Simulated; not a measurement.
Entries from a set of simulations; values are calculated unless marked as measured.

```
! title: Phonons of N (P6_3/mmc)
! method: DFT LDA, scalar-relativistic, plane waves, PAW
! program: unnamed code
! settings of one run: cutoff 420 eV, 12×12×9 k-mesh, Methfessel-Paxton occupations, smearing width 0.2 eV, 3×3×3 q-mesh
! cost: 6 runs, 42 s in all on 4 threads of Arm Neoverse V1, shared host (the runs of this entry)
! notes: The program’s warnings: vibrations at or below zero.
! phonon run of the rows without a label of their own: LDA, q 3×3×3, k 12×12×9
! softest mode on the q mesh: -1202 cm⁻¹ at q = (0, 0, 0)
! highest frequency, solved or plainly interpolated: 736 cm⁻¹
CELL_PARAMETERS angstrom
2.51050 0.00000 0.00000
-1.25525 2.17416 0.00000
0.00000 0.00000 2.39837
ATOMIC_POSITIONS crystal
N 0.66667 0.33333 0.25000
N 0.33333 0.66667 0.75000
```

[Logs are printed without paths, hosts, clocks, repeated set-up lines and the standing remarks that a program may print on its own settings, such as how far it seeks lower states.]

[Hosts, paths, dates, database ids (printed as entryN), source tags and the programs' standing remarks are cut or masked in the printed files.]
